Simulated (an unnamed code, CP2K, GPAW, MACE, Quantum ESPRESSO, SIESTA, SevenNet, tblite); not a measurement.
**Running rock-salt LaS, size series (64 atoms) with tblite**

Wanted: tblite inputs and outputs for rock-salt LaS, size series (64 atoms), checked against a plane-wave reference.

Calculated with tblite 0.8.0; the method is named at each step.

**1. Set-up**

The cell holds 64 atoms: 32 La and 32 S. Cell: a = 11.708 Å, b = 11.708 Å, c = 11.708 Å, α = 90.0°, β = 90.0°, γ = 90.0°. It derives from LaS (rock-salt), repeated 2×2×2. Rock-salt LaS (a = 5.854 Å), 2 x 2 x 2 conventional cells; every coordinate displaced by a Gaussian of 0.03 Å. Then every atom was moved at random, 0.05 Å r.m.s. a Cartesian component.

The yardstick, on the same geometry:

- method: Kohn-Sham DFT, PBE, SSSP efficiency 1.3.0 pseudopotentials, plane waves (Quantum ESPRESSO 7.5); sssp-pbe-1.3.0-efficiency, cutoffs 60/480 Ry, Γ point
- r.m.s. force component: 0.4581 eV/Å
- longest force: 1.866 eV/Å
- pressure: 3.432 GPa
- time: 26 min on 4 MPI ranks of Arm Neoverse N1, shared host
- CPU time: 1.8 h

**2. GFN1-xTB**

Method: GFN1-xTB tight binding, diagonalisation.

The input, run.py:

```python
import numpy as np
from ase.io import read
from tblite.ase import TBLite

atoms = read("structure.xyz")
atoms.calc = TBLite(method="GFN1-xTB", electronic_temperature=580, accuracy=1.0, max_iterations=250, mixer_damping=0.1, verbosity=1)
energy = atoms.get_potential_energy()
forces = atoms.get_forces()
print(f"energy {energy:.6f} eV")
print("forces (eV/A)")
for i, (a, f) in enumerate(zip(atoms, forces)):
    print(f"{i:4d} {a.symbol:2s} {f[0]:10.5f} {f[1]:10.5f} {f[2]:10.5f}")
stress = -atoms.get_stress(voigt=False) * 160.21766
print("stress (GPa, compression positive)")
for row in stress:
    print(" ".join(f"{x:10.4f}" for x in row))
print("charges (e)")
print(np.array2string(atoms.get_charges(), precision=4, suppress_small=True, max_line_width=110, threshold=100000))
```

The input, structure.xyz:

```xyz
64
Lattice="11.70800 0.00000 0.00000 0.00000 11.70800 0.00000 0.00000 0.00000 11.70800" Properties=species:S:1:pos:R:3 pbc="T T T"
La 0.02400 0.02330 0.02740
S 2.83181 0.05070 11.70777
La 0.03372 2.91541 2.89316
S 2.92911 2.81624 2.91424
La 2.95159 0.07001 2.92466
S 0.04145 11.65789 2.98402
La 2.98835 2.93040 0.10432
S 0.05034 3.03097 0.12844
La 0.01440 0.05034 5.83691
S 2.89515 11.66456 5.76783
La 11.67557 2.96798 8.75676
S 2.80910 2.90651 8.85066
La 2.95135 11.68423 8.83439
S 0.06100 0.02740 8.75290
La 2.91998 3.07241 5.74160
S 11.69196 3.02219 5.80998
La 11.68564 5.85985 11.63319
S 2.95639 5.86887 0.10514
La 0.10432 8.78884 3.09267
S 2.81472 8.76836 2.88895
La 2.93215 5.81771 2.90042
S 0.00796 5.82801 3.00193
La 2.99432 8.77117 0.03629
S 11.70027 8.82725 11.67159
La 11.58823 5.88023 5.89381
S 3.02043 5.92870 5.84335
La 11.62874 8.85183 8.82350
S 2.95334 8.80805 8.73674
La 2.90241 5.98337 8.83146
S 0.02072 5.68716 8.72258
La 2.92161 8.82526 5.88175
S 0.02587 8.77737 5.79253
La 5.83913 11.61387 11.70133
S 8.71473 0.04110 0.01967
La 5.81326 2.89773 2.87092
S 8.72375 2.95674 2.96856
La 8.82783 11.66421 2.86366
S 5.84897 0.03419 2.84785
La 8.85125 2.87092 11.70624
S 5.84744 2.98191 0.04952
La 5.88233 0.00831 5.88538
S 8.83732 11.68693 5.88608
La 5.87531 2.94292 8.74798
S 8.83298 2.90639 8.85511
La 8.81753 0.01171 8.74435
S 5.79066 0.07446 8.72867
La 8.84083 2.96704 5.82297
S 5.98045 2.96856 5.86278
La 5.90001 5.83363 0.02166
S 8.83907 5.95387 0.08547
La 5.88163 8.82830 2.96224
S 8.72761 8.71825 2.96341
La 8.79388 5.92788 2.80149
S 5.87144 5.81794 2.91342
La 8.70841 8.72164 0.03700
S 5.85330 8.75618 11.61761
[... 4 atom lines left out ...]
La 8.80746 5.79768 8.75466
S 5.93432 5.82485 8.76039
La 8.81425 8.84422 5.82180
S 5.76537 8.82561 5.85622
```

On the command line:

```console
$ OMP_NUM_THREADS=1 python run.py > output.txt
```

Log:

```text
------------------------------------------------------------
  cycle        total energy    energy error   density error
------------------------------------------------------------
      1     -139.9662369424  -1.3935315E+02   1.0034819E+00
      2     -142.8937375959  -2.9275007E+00   8.5538398E-01
      3     -275.2803547554  -1.3238662E+02   1.6425651E+00
      4     -203.9381875243   7.1342167E+01   1.0964095E+00
      5     -176.8596170214   2.7078571E+01   9.7516350E-01
      6     -166.6833913255   1.0176226E+01   8.4135716E-01
      7     -150.5044918850   1.6178899E+01   6.6161437E-01
      8     -164.8120272146  -1.4307535E+01   8.7022546E-01
      9     -202.4753779646  -3.7663351E+01   9.8204361E-01
     10     -148.6119193725   5.3863459E+01   5.7871118E-01
     11     -146.5283059999   2.0836134E+00   4.4890580E-01
     12     -152.2363961425  -5.7080901E+00   6.3253232E-01
     13     -200.7724083473  -4.8536012E+01   9.7682284E-01
     14     -174.9357925143   2.5836616E+01   9.6255645E-01
     15     -183.1888012850  -8.2530088E+00   9.6226817E-01
     16     -173.8544288292   9.3343725E+00   9.0590758E-01
     17     -144.6497755508   2.9204653E+01   5.4071112E-01
     18     -145.1544399471  -5.0466440E-01   4.7673728E-01
     19     -145.6969583700  -5.4251842E-01   5.5050035E-01
     20     -150.0807567420  -4.3837984E+00   6.1343549E-01
     21     -148.4592215263   1.6215352E+00   5.1018527E-01
     22     -146.4729274908   1.9862940E+00   3.6655257E-01
     23     -146.8665844584  -3.9365697E-01   3.2321344E-01
     24     -147.0129447053  -1.4636025E-01   3.4285552E-01
[...]
55     -148.6911946993  -6.5421383E-06   5.5968317E-04
     56     -148.6912001429  -5.4435878E-06   2.4754373E-04
     57     -148.6912008365  -6.9363284E-07   1.7934638E-04
     58     -148.6912013802  -5.4363178E-07   8.8475600E-05
     59     -148.6912014457  -6.5527558E-08   6.6831681E-05
     60     -148.6912015031  -5.7433653E-08   3.7637505E-05
     61     -148.6912015266  -2.3429749E-08   2.0067879E-05
     62     -148.6912015335  -6.9619830E-09   9.7737718E-06
------------------------------------------------------------
energy -4046.093683 eV
forces (eV/A)
   0 La   -0.27249    0.15251   -0.02742
   1 S     0.40230   -0.22463    0.05580
   2 La   -0.12058   -0.09067    0.26950
   3 S     0.00066    0.46037    0.10109
   4 La   -0.06103   -0.27931   -0.18726
   5 S    -0.13389    0.19467   -0.22516
   6 La   -0.08245    0.10867   -0.01093
   7 S    -0.06434   -0.33009   -0.51697
   8 La   -0.05328   -0.02897    0.03762
   9 S     0.21867    0.47050    0.38263
  10 La   -0.07980   -0.36424    0.22191
  11 S     0.50133    0.25903   -0.27913
  12 La   -0.06337   -0.04434   -0.26214
  13 S    -0.18985    0.04583    0.12041
  14 La    0.18705   -0.18889    0.22582
  15 S     0.13902   -0.23673    0.08102
  16 La    0.06922    0.18902    0.12423
  17 S    -0.06247   -0.00722   -0.40330
  18 La   -0.43996   -0.14891   -0.38362
  19 S     0.65772    0.08555    0.16372
  20 La    0.02175   -0.14232    0.11788
  21 S     0.00611    0.09382   -0.30497
  22 La   -0.08252    0.09846   -0.24237
  23 S    -0.00258   -0.12981    0.35937
[...]
56 La    0.15533    0.03159   -0.18533
  57 S     0.25943   -0.10195    0.16603
  58 La    0.29015    0.08672   -0.27653
  59 S    -0.43315   -0.02389    0.30520
  60 La    0.19893    0.05861    0.05711
  61 S    -0.29303    0.14242    0.28573
  62 La   -0.11381   -0.07099   -0.06512
  63 S     0.36968   -0.10252    0.06665
stress (GPa, compression positive)
    5.6490     0.0063    -0.0120
    0.0063     5.6773    -0.0098
   -0.0120    -0.0098     5.6658
charges (e)
[ 0.5149 -0.5214  0.5217 -0.5394  0.5237 -0.5205  0.5258 -0.5221  0.5213 -0.514   0.5214 -0.4989  0.5233
 -0.5143  0.5145 -0.5201  0.518  -0.5169  0.5299 -0.5201  0.5247 -0.5123  0.5102 -0.5051  0.5206 -0.5178
  0.5078 -0.5232  0.5098 -0.5247  0.5301 -0.5279  0.5053 -0.5141  0.5281 -0.5098  0.5095 -0.5176  0.514
 -0.5177  0.5162 -0.5183  0.5155 -0.5213  0.5064 -0.5154  0.5222 -0.5117  0.5151 -0.5305  0.5135 -0.5222
  0.5374 -0.5122  0.5068 -0.5263  0.5317 -0.5144  0.5071 -0.5123  0.5075 -0.5173  0.5209 -0.515 ]
```

Banners, paths, timers and routine set-up lines are dropped from the logs unmarked, and long logs keep their key lines alone; longer cuts are marked.

Numbers from this run, and their distance from the reference:

```
r.m.s. force component                  : 0.2368 eV/Å
r.m.s. difference of force components   : 248 meV/Å
longest difference of force vectors     : 1281 meV/Å
force difference over r.m.s. force      : 54.14 %
slope of forces against the reference's : 0.487
correlation of force components         : 0.9423
pressure                                : 5.664 GPa
pressure difference                     : 2.232 GPa
```

Length of the force difference by element (eV/Å):

```
element  atoms  mean  most
     La     32  0.42   1.3
      S     32  0.34  0.85
```

The surroundings of S4, picked at random, nearest first, numbered as they follow in the input and with coordinates relative to it.

```
atom      x      y      z  distance (Å)  bonds  Mulliken charge (e)     Fx     Fy  Fz (eV/Å)
  S4   0.00   0.00   0.00          0.00      6                -0.54   0.00   0.46       0.10
 La5   0.02  -2.75   0.01          2.75      6                 0.52  -0.06  -0.28      -0.19
 La7   0.06   0.11  -2.81          2.81      6                 0.53  -0.08   0.11      -0.01
La15  -0.01   0.26   2.83          2.84      6                 0.51   0.19  -0.19       0.23
La35   2.88   0.08  -0.04          2.89      6                 0.53  -0.02   0.03       0.21
 La3  -2.90   0.10  -0.02          2.90      6                 0.52  -0.12  -0.09       0.27
La21   0.00   3.00  -0.01          3.00      6                 0.52   0.02  -0.14       0.12
  S8  -2.88   0.21  -2.79          4.01      6                -0.52  -0.06  -0.33      -0.52
  S2  -0.10  -2.77  -2.91          4.02      6                -0.52   0.40  -0.22       0.06
```

Atoms are counted from 1 here, from 0 in the log.

Forces lie 54 % from the reference's; the SCF took 62 steps.

**3. Summary of results**

| Item | Value |
| --- | --- |
| force difference from the reference | tblite GFN1-xTB, 54 % |

**Reading.** Tight binding differs by 54 % (tblite GFN1-xTB); it is another model, with fitted parameters of its own, and the xTB methods hold dispersion. Its pressure misses by +2.2 GPa. Periodic xTB results under one method name differ between programs and library versions. The reference's pressure holds the uncorrected Pulay stress of its 60 Ry basis, so small pressure differences, and their order, may be the reference's own error. The reference's pressure of 3.4 GPa belongs to a cell and atoms that aren't relaxed at this level. The electronic-structure runs sample only Γ, in a cell whose shortest periodic width is 12 Å, which is coarse for a cell with partly filled levels. Spin–orbit coupling is left out, which matters for the levels of the heavy elements.

[Also dropped from logs without a mark: logging warnings of Python, and SIESTA's first energy breakdown and zero terms.]

[Logs are printed without paths, hosts, clocks, repeated set-up lines and the standing remarks that a program may print on its own settings, such as how far it seeks lower states.]

[Hosts, paths, dates, database ids (printed as entryN), source tags and the programs' standing remarks are cut or masked in the printed files.]
